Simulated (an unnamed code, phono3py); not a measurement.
# Scattering channels in BAs (F-43m), one at a time, part 4 of 6

Aim: with force constants in hand, see how mesh, solver, isotopes and boundaries change the conductivity of BAs.

Measurements to reproduce:
- thermal conductivity 1160 W/m/K near room temperature (given in “Boron isotope effect on the thermal conductivity of boron arsenide single crystals”, 2019, arxiv:1910.02152)
- thermal conductivity 1000 W/m/K near room temperature (given in “Thermal expansion coefficient and lattice anharmonicity of cubic boron arsenide”, 2019, arxiv:1903.01668)

The unnamed code and phono3py 4.10.0; DFT r2SCAN, scalar-relativistic, plane waves, PAW (the session's first sound run).

So far, κ at 300 K (W/m/K): step 3 (relaxation-time solution) 1786; step 11 (q-mesh of the transport sums 25×25×25) 1780; step 13 (boundary mean free path 10 micrometre) 1481; step 14 (boundary mean free path 100 micrometre) 1746; step 15 (q-mesh of the transport sums 19×19×19, solver LBTE) 3125.

## (16) Adding coherences, third order supercell 3×3×3, supercell 6×6×6

Level of this step: DFT r2SCAN, scalar-relativistic, plane waves, PAW; phono3py on the unnamed code's force constants (phono3py).

Close branches can carry heat by tunnelling between them, which the particle picture leaves out.

Input file phono3py.yaml:

```yaml
phono3py:
  version: "4.10.0"
  frequency_unit_conversion_factor: 15.633302
  symmetry_tolerance: 1.00000e-05

physical_unit:
  atomic_mass: "AMU"
  length: "angstrom"

space_group:
  type: "F-43m"
  number: 216
  Hall_symbol: "F -4 2 3"

primitive_matrix:
- [  1.000000000000000,  0.000000000000000,  0.000000000000000 ]
- [  0.000000000000000,  1.000000000000000,  0.000000000000000 ]
- [  0.000000000000000,  0.000000000000000,  1.000000000000000 ]

supercell_matrix:
- [   3,   0,   0 ]
- [   0,   3,   0 ]
- [   0,   0,   3 ]

# [primitive_cell block left out]
unit_cell:
  lattice:
  - [     0.000000000000000,     2.391917179200000,     2.391917179200000 ] # a
  - [     2.391917179200000,     0.000000000000000,     2.391917179200000 ] # b
  - [     2.391917179200000,     2.391917179200000,     0.000000000000000 ] # c
  points:
  - symbol: B # 1
    coordinates: [  0.000000000000000,  0.000000000000000,  0.000000000000000 ]
    mass: 10.810000
    reduced_to: 1
  - symbol: As # 2
    coordinates: [  0.250000000000000,  0.250000000000000,  0.250000000000000 ]
    mass: 74.921595
    reduced_to: 2

# [supercell block left out]
phonon_supercell_matrix:
- [   6,   0,   0 ]
- [   0,   6,   0 ]
- [   0,   0,   6 ]

# [phonon_primitive_cell block left out]
# [phonon_supercell block left out]
nac:
  born_effective_charge:
  - # 1 (B)
    - [ -0.371683433649661,  0.000000000000000,  0.000000000000000 ]
    - [  0.000000000000000, -0.371683433649661,  0.000000000000000 ]
    - [  0.000000000000000,  0.000000000000000, -0.371683433649661 ]
  - # 2 (As)
    - [  0.371683433649661,  0.000000000000000,  0.000000000000000 ]
    - [  0.000000000000000,  0.371683433649661,  0.000000000000000 ]
    - [  0.000000000000000,  0.000000000000000,  0.371683433649661 ]
  dielectric_constant:
    - [  9.318114427718164,  0.000000000000000,  0.000000000000000 ]
    - [  0.000000000000000,  9.318114427718164,  0.000000000000000 ]
    - [  0.000000000000000,  0.000000000000000,  9.318114427718163 ]
  unit_conversion_factor: 14.399645
```

The run is started by

```sh
$ phono3py phono3py.yaml --mesh 23 23 23 --br --isotope --tt smm19 --ts 100 150 200 300 400 500 600 800
```

Output:

```text
[banner, memory and clock lines left out]
Rust backend (phonors) using rayon (8 threads).
Running in phono3py.load mode.
Spglib version 2.8.0
----------------------------- General settings -----------------------------
Run mode: conductivity-RTA
HDF5 data compression filter: gzip
Crystal structure was read from "phono3py.yaml".
Supercell (dim): [3 3 3]
Phonon supercell (dim-fc2): [6 6 6]
Primitive matrix:
  [1. 0. 0.]
  [0. 1. 0.]
  [0. 0. 1.]
Spacegroup: F-43m (216)
Use -v option to watch primitive cell, unit cell, and supercell structures.
NAC parameters were read from "phono3py.yaml".
fc3 was read from "fc3.hdf5".
fc2 was read from "fc2.hdf5".
----------------------------- Force constants ------------------------------
Max drift of fc3: -0.00040000 (xyz) -0.00040000 (xyz) -0.00040000 (xzy)
Max drift of fc2: 0.00240000 (xx) 0.00240000 (xx)
--------------------------- Calculation settings ---------------------------
Non-analytical term correction (NAC): True
NAC unit conversion factor:  14.39964
BZ integration: Tetrahedron-method
Temperature:  100.0  150.0  200.0  300.0  400.0 ... 800.0
Cutoff frequency: 0.01
Mesh sampling: [ 23 23 23 ]
Generating grid system ... [ 23 23 23 ]
fc3-r2q-transformation over three atoms: True
Optional transport type: SMM19
========================== Warning ==========================
 Phonon frequency of band index 1 at Gamma is calculated to be 0.033755.
 But this frequency is forced to be zero.
========================== Warning ==========================
 Phonon frequency of band index 2 at Gamma is calculated to be 0.033755.
 But this frequency is forced to be zero.
========================== Warning ==========================
 Phonon frequency of band index 3 at Gamma is calculated to be 0.033755.
 But this frequency is forced to be zero.
--------------------------- Phonon calculations ----------------------------
  PRB 50, 13035(R) (1994), PRB 55, 10355 (1997)
  G-cutoff distance: 1.38, Number of G-points: 307, Lambda: 0.44
Running harmonic phonon calculations...
-------------------- Lattice thermal conductivity (RTA) --------------------
Running heat capacity calculations...
Running velocity calculations...
Running isotope scattering calculations with tetrahedron method...
======================= Grid point 0 (1/364) =======================
q-point: ( 0.00  0.00  0.00)
Boundary mean free path (millimeter): 1000.000
Mass variance parameters: 1.35e-03 0.00e+00
Number of triplets: 364
Frequency     group velocity (x, y, z)     |gv|
   0.034   (   0.000    0.000    0.000)    0.000
   0.034   (   0.000    0.000   -0.000)    0.000
   0.034   (  -0.000    0.000   -0.000)    0.000
  20.960   (  -0.000    0.000    0.000)    0.000
  20.960   (   0.000    0.000   -0.000)    0.000
  20.960   (   0.000    0.000   -0.000)    0.000
======================= Grid point 1 (2/364) =======================
q-point: ( 0.04  0.00  0.00)
Boundary mean free path (millimeter): 1000.000
Mass variance parameters: 1.35e-03 0.00e+00
Number of triplets: 1156
Frequency     group velocity (x, y, z)     |gv|
   0.755   ( -27.235   27.235   27.235)   47.173
   0.755   ( -27.235   27.235   27.235)   47.173
   1.286   ( -46.896   46.896   46.896)   81.225
  20.928   (   2.276   -2.276   -2.276)    3.942
  20.928   (   2.276   -2.276   -2.276)    3.942
  21.032   (  -0.842    0.842    0.842)    1.459
[361 grid points left out]
======================= Grid point 2943 (364/364) =======================
q-point: (-0.26  0.48  0.22)
Boundary mean free path (millimeter): 1000.000
Mass variance parameters: 1.35e-03 0.00e+00
Number of triplets: 3180
Frequency     group velocity (x, y, z)     |gv|
   6.879   (   8.755    3.151    0.000)    9.305
   7.878   (  -3.955   23.959    0.000)   24.284
   8.080   (   2.084  -25.002   -0.000)   25.089
  18.611   (  -2.232   -0.750   -0.000)    2.354
  18.810   (  -1.758   -0.043   -0.000)    1.759
  21.141   (   0.308   -1.580   -0.000)    1.609
=================== End of collection of collisions ===================
----------- Thermal conductivity (W/m-k) with tetrahedron method -----------
#          T(K)        xx         yy         zz         yz         xz         xy
K_intra   100.0    3174.213   3174.213   3174.213      0.000     -0.000     -0.000
K_intra   150.0    2716.311   2716.311   2716.311      0.000     -0.000     -0.000
K_intra   200.0    2334.350   2334.350   2334.350      0.000     -0.000     -0.000
K_intra   300.0    1785.578   1785.578   1785.578      0.000     -0.000     -0.000
K_intra   400.0    1434.319   1434.319   1434.319      0.000     -0.000     -0.000
K_intra   500.0    1195.617   1195.617   1195.617      0.000     -0.000     -0.000
K_intra   600.0    1024.049   1024.049   1024.049      0.000     -0.000     -0.000
K_intra   800.0     794.895    794.895    794.895      0.000     -0.000     -0.000

K_inter   100.0  172348.870 172348.870 172348.870     -0.000     -0.000     -0.000
K_inter   150.0  2194970.163 2194970.163 2194970.163     -0.000     -0.000     -0.000
K_inter   200.0  6672392.221 6672392.221 6672392.221     -0.000     -0.000     -0.000
K_inter   300.0  16804200.385 16804200.385 16804200.385     -0.000     -0.000     -0.000
K_inter   400.0  24094554.684 24094554.684 24094554.684     -0.000     -0.000     -0.000
K_inter   500.0  28706460.465 28706460.465 28706460.465     -0.000     -0.000     -0.000
K_inter   600.0  31649941.430 31649941.430 31649941.430     -0.000     -0.000     -0.000
K_inter   800.0  34940535.317 34940535.317 34940535.317     -0.000     -0.000     -0.000

K_TOT     100.0  175523.083 175523.083 175523.083     -0.000     -0.000     -0.000
K_TOT     150.0  2197686.474 2197686.474 2197686.474     -0.000     -0.000     -0.000
K_TOT     200.0  6674726.570 6674726.570 6674726.570     -0.000     -0.000     -0.000
K_TOT     300.0  16805985.963 16805985.963 16805985.963     -0.000     -0.000     -0.000
K_TOT     400.0  24095989.003 24095989.003 24095989.003     -0.000     -0.000     -0.000
K_TOT     500.0  28707656.082 28707656.082 28707656.082     -0.000     -0.000     -0.000
K_TOT     600.0  31650965.478 31650965.478 31650965.478     -0.000     -0.000     -0.000
K_TOT     800.0  34941330.212 34941330.212 34941330.212     -0.000     -0.000     -0.000

Thermal conductivity related properties were written into
"kappa-m232323.hdf5".
Summary of calculation was written in "phono3py.yaml".
```

Run time: 82 s. Hardware: 8 threads of Arm Neoverse V1, shared host; peak memory 0.11 GiB; 10 min of CPU time.

The run finished; it serves as a test, and its numbers are not taken as the result.

## (17) Gaussian smearing, third order supercell 3×3×3, supercell 6×6×6

A Gaussian replaces the tetrahedron method for energy conservation; its width must match the mesh.

phono3py.yaml is that of step 16.

The run is started by

```sh
$ phono3py phono3py.yaml --mesh 23 23 23 --br --isotope --sigma 0.01 --ts 100 300 600
```

Output:

```text
[banner, memory and clock lines left out]
Rust backend (phonors) using rayon (8 threads).
Running in phono3py.load mode.
Spglib version 2.8.0
----------------------------- General settings -----------------------------
Run mode: conductivity-RTA
HDF5 data compression filter: gzip
Crystal structure was read from "phono3py.yaml".
Supercell (dim): [3 3 3]
Phonon supercell (dim-fc2): [6 6 6]
Primitive matrix:
  [1. 0. 0.]
  [0. 1. 0.]
  [0. 0. 1.]
Spacegroup: F-43m (216)
Use -v option to watch primitive cell, unit cell, and supercell structures.
NAC parameters were read from "phono3py.yaml".
fc3 was read from "fc3.hdf5".
fc2 was read from "fc2.hdf5".
----------------------------- Force constants ------------------------------
Max drift of fc3: -0.00040000 (xyz) -0.00040000 (xyz) -0.00040000 (xzy)
Max drift of fc2: 0.00240000 (xx) 0.00240000 (xx)
--------------------------- Calculation settings ---------------------------
Non-analytical term correction (NAC): True
NAC unit conversion factor:  14.39964
BZ integration: Smearing=0.01
Temperature:  100.0  300.0  600.0
Cutoff frequency: 0.01
Mesh sampling: [ 23 23 23 ]
Generating grid system ... [ 23 23 23 ]
fc3-r2q-transformation over three atoms: True
========================== Warning ==========================
 Phonon frequency of band index 1 at Gamma is calculated to be 0.033755.
 But this frequency is forced to be zero.
========================== Warning ==========================
 Phonon frequency of band index 2 at Gamma is calculated to be 0.033755.
 But this frequency is forced to be zero.
========================== Warning ==========================
 Phonon frequency of band index 3 at Gamma is calculated to be 0.033755.
 But this frequency is forced to be zero.
--------------------------- Phonon calculations ----------------------------
  PRB 50, 13035(R) (1994), PRB 55, 10355 (1997)
  G-cutoff distance: 1.38, Number of G-points: 307, Lambda: 0.44
Running harmonic phonon calculations...
-------------------- Lattice thermal conductivity (RTA) --------------------
Running heat capacity calculations...
Running velocity calculations...
Running isotope scattering calculations sigma=0.01...
======================= Grid point 0 (1/364) =======================
q-point: ( 0.00  0.00  0.00)
Boundary mean free path (millimeter): 1000.000
Mass variance parameters: 1.35e-03 0.00e+00
Number of triplets: 364
Frequency     group velocity (x, y, z)     |gv|
   0.034   (  -0.000    0.000    0.000)    0.000
   0.034   (   0.000    0.000   -0.000)    0.000
   0.034   (   0.000    0.000   -0.000)    0.000
  20.960   (   0.000   -0.000   -0.000)    0.000
  20.960   (   0.000    0.000   -0.000)    0.000
  20.960   (  -0.000    0.000    0.000)    0.000
======================= Grid point 1 (2/364) =======================
q-point: ( 0.04  0.00  0.00)
Boundary mean free path (millimeter): 1000.000
Mass variance parameters: 1.35e-03 0.00e+00
Number of triplets: 1156
Frequency     group velocity (x, y, z)     |gv|
   0.755   ( -27.235   27.235   27.235)   47.173
   0.755   ( -27.235   27.235   27.235)   47.173
   1.286   ( -46.896   46.896   46.896)   81.225
  20.928   (   2.276   -2.276   -2.276)    3.942
  20.928   (   2.276   -2.276   -2.276)    3.942
  21.032   (  -0.842    0.842    0.842)    1.459
[361 grid points left out]
======================= Grid point 2943 (364/364) =======================
q-point: (-0.26  0.48  0.22)
Boundary mean free path (millimeter): 1000.000
Mass variance parameters: 1.35e-03 0.00e+00
Number of triplets: 3180
Frequency     group velocity (x, y, z)     |gv|
   6.879   (   8.755    3.151    0.000)    9.305
   7.878   (  -3.955   23.959    0.000)   24.284
   8.080   (   2.084  -25.002   -0.000)   25.089
  18.611   (  -2.232   -0.750   -0.000)    2.354
  18.810   (  -1.758   -0.043   -0.000)    1.759
  21.141   (   0.308   -1.580   -0.000)    1.609
=================== End of collection of collisions ===================
----------- Thermal conductivity (W/m-k) for sigma=0.01 -----------
#  T(K)        xx         yy         zz         yz         xz         xy
  100.0    3011.227   3011.227   3011.227      0.000     -0.000     -0.000
  300.0    1858.702   1858.702   1858.702      0.000     -0.000     -0.000
  600.0    1114.504   1114.504   1114.504      0.000     -0.000     -0.000

Thermal conductivity related properties and sigma 0.01
were written into "kappa-m232323-s0.01.hdf5".
Summary of calculation was written in "phono3py.yaml".
```

The job ended after 73 s (8 threads; peak memory 0.11 GiB).

This step gave:

| Property | Result |
| --- | --- |
| κ at 300 K | 1859 W/m/K |
| κ xx, yy, zz at 300 K | 1859, 1859, 1859 W/m/K |

W/m/K. Kappa, by row:

```csv
T (K),xx,yy,zz,yz,xz,xy
100,3011,3011,3011,0,0,0
300,1859,1859,1859,0,0,0
600,1115,1115,1115,0,0,0
```

With a width of 0.01 THz κ at 300 K is 1859 W/(m K), +4.1 % from the tetrahedron value.

For the κ at 300 K, step 3 gave 1786 W/m/K; this run, with delta function Gaussian and sigma 0.01 THz, gives 1859 W/m/K (+4 %).

## (18) Gaussian smearing, third order supercell 3×3×3, supercell 6×6×6 (run 2)

A Gaussian replaces the tetrahedron method for energy conservation; its width must match the mesh.

phono3py.yaml is that of step 17.

The run is started by

```sh
$ phono3py phono3py.yaml --mesh 23 23 23 --br --isotope --sigma 0.4 --ts 100 300 600
```

Output:

```text
[banner, memory and clock lines left out]
Rust backend (phonors) using rayon (8 threads).
Running in phono3py.load mode.
Spglib version 2.8.0
----------------------------- General settings -----------------------------
Run mode: conductivity-RTA
HDF5 data compression filter: gzip
Crystal structure was read from "phono3py.yaml".
Supercell (dim): [3 3 3]
Phonon supercell (dim-fc2): [6 6 6]
Primitive matrix:
  [1. 0. 0.]
  [0. 1. 0.]
  [0. 0. 1.]
Spacegroup: F-43m (216)
Use -v option to watch primitive cell, unit cell, and supercell structures.
[...]
18.810   (  -1.758   -0.043   -0.000)    1.759
  21.141   (   0.308   -1.580   -0.000)    1.609
=================== End of collection of collisions ===================
----------- Thermal conductivity (W/m-k) for sigma=0.4 -----------
#  T(K)        xx         yy         zz         yz         xz         xy
  100.0    2915.769   2915.769   2915.769      0.000     -0.000     -0.000
  300.0    1554.323   1554.323   1554.323      0.000     -0.000     -0.000
  600.0     873.029    873.029    873.029      0.000     -0.000     -0.000

Thermal conductivity related properties and sigma 0.4
were written into "kappa-m232323-s0.4.hdf5".
Summary of calculation was written in "phono3py.yaml".
```

It took 72 s on 8 threads; peak memory 0.11 GiB; 9 min of CPU time.

This step gave:

* κ at 300 K: 1554 W/m/K
* κ xx, yy, zz at 300 K: 1554, 1554, 1554 W/m/K

W/m/K. Kappa, by row:

```csv
T (K),xx,yy,zz,yz,xz,xy
100,2916,2916,2916,0,0,0
300,1554,1554,1554,0,0,0
600,873,873,873,0,0,0
```

With a width of 0.4 THz κ at 300 K is 1554 W/(m K), -13.0 % from the tetrahedron value; a width this large blurs energy conservation.

For the κ at 300 K, step 17 gave 1859 W/m/K; this run, with sigma 0.4 THz, gives 1554 W/m/K (-16 %).

## (19) Two-phonon phase space, third order supercell 3×3×3, supercell 6×6×6

The two-phonon density of states counts the channels open to a mode, without matrix elements.

phono3py.yaml is that of step 18.

The run is started by

```sh
$ phono3py phono3py.yaml --mesh 25 25 25 --jdos --gp 0 --num-freq-points 80
```

Output:

```text
[banner, memory and clock lines left out]
Rust backend (phonors) using rayon (8 threads).
Running in phono3py.load mode.
Spglib version 2.8.0
----------------------------- General settings -----------------------------
Run mode: jdos
HDF5 data compression filter: gzip
Crystal structure was read from "phono3py.yaml".
Supercell (dim): [3 3 3]
Phonon supercell (dim-fc2): [6 6 6]
Primitive matrix:
  [1. 0. 0.]
  [0. 1. 0.]
  [0. 0. 1.]
Spacegroup: F-43m (216)
Use -v option to watch primitive cell, unit cell, and supercell structures.
NAC parameters were read from "phono3py.yaml".
fc3 was read from "fc3.hdf5".
fc2 was read from "fc2.hdf5".
----------------------------- Force constants ------------------------------
Max drift of fc3: -0.00040000 (xyz) -0.00040000 (xyz) -0.00040000 (xzy)
Max drift of fc2: 0.00240000 (xx) 0.00240000 (xx)
--------------------------- Calculation settings ---------------------------
Non-analytical term correction (NAC): True
NAC unit conversion factor:  14.39964
BZ integration: Tetrahedron-method
Cutoff frequency: 0.01
Number of frequency sampling points: 80
Mesh sampling: [ 25 25 25 ]
Generating grid system ... [ 25 25 25 ]
  PRB 50, 13035(R) (1994), PRB 55, 10355 (1997)
  G-cutoff distance: 1.38, Number of G-points: 307, Lambda: 0.44
--------------------------------- Joint DOS ---------------------------------
Running harmonic phonon calculations...
======================= Grid point 0 (1/1) =======================
q-point: ( 0.00  0.00  0.00)
Number of triplets: 455
Frequency
   0.034
   0.034
   0.034
  20.960
  20.960
  20.960
Tetrahedron method is used.
Calculations at 80 frequency points are divided into 8 batches.
1/8: [ 1  2  3  4  5  6  7  8  9 10]
2/8: [11 12 13 14 15 16 17 18 19 20]
3/8: [21 22 23 24 25 26 27 28 29 30]
4/8: [31 32 33 34 35 36 37 38 39 40]
5/8: [41 42 43 44 45 46 47 48 49 50]
6/8: [51 52 53 54 55 56 57 58 59 60]
7/8: [61 62 63 64 65 66 67 68 69 70]
8/8: [71 72 73 74 75 76 77 78 79 80]
JDOS is written into "jdos-m252525-g0.dat".
```

It took 2.2 s on 8 threads; peak memory 0.12 GiB; 3.4 s of CPU time.

Joint density of states at Gamma against frequency; read off at these points:

```csv
frequency (THz),absorption class (1/THz),decay class (1/THz)
0.0,0,0
1.1,4.08,0.00171
1.7,3.54,0.00511
2.8,2.57,0.0170
4.5,0.250,0.0484
6.2,0,0.112
7.9,0,0.259
9.0,0,0.521
10.7,3.81,0.751
12.4,2.53,1.09
12.9,4.22,1.18
14.1,2.52,1.65
15.2,2.50,1.08
15.7,2.92,1.04
16.9,1.23,0.372
18.6,0.219,0.0975
19.7,0.0593,0
21.4,0,0.00360
23.0,0,0.277
24.7,0,6.28
25.9,0,2.96
27.5,0,4.26
29.2,0,1.07
30.4,0,0.449
32.0,0,0
33.7,0,0
35.4,0,0
36.5,0,0
38.2,0,1.53
39.9,0,1.66
41.6,0,0.616
42.7,0,0.394
44.4,0,0
```

The most distinct maxima of the joint density of states at Gamma (absorption class) lie at 1.1, 10.7 and 12.9 THz, the highest at 12.9 THz.

(Part 4 of 6 ends here.)

[Logs are printed without paths, hosts, clocks, repeated set-up lines and the standing remarks that a program may print on its own settings, such as how far it seeks lower states.]

[Hosts, paths, dates, database ids (printed as entryN), source tags and the programs' standing remarks are cut or masked in the printed files.]

[A step with changed settings may run another functional than the one named; its input shows which.]

[Pressures of single members of a volume series are the stress at the run's cutoff; with an incomplete basis they can lie off −dE/dV of the same runs, and they are not shown converged.]
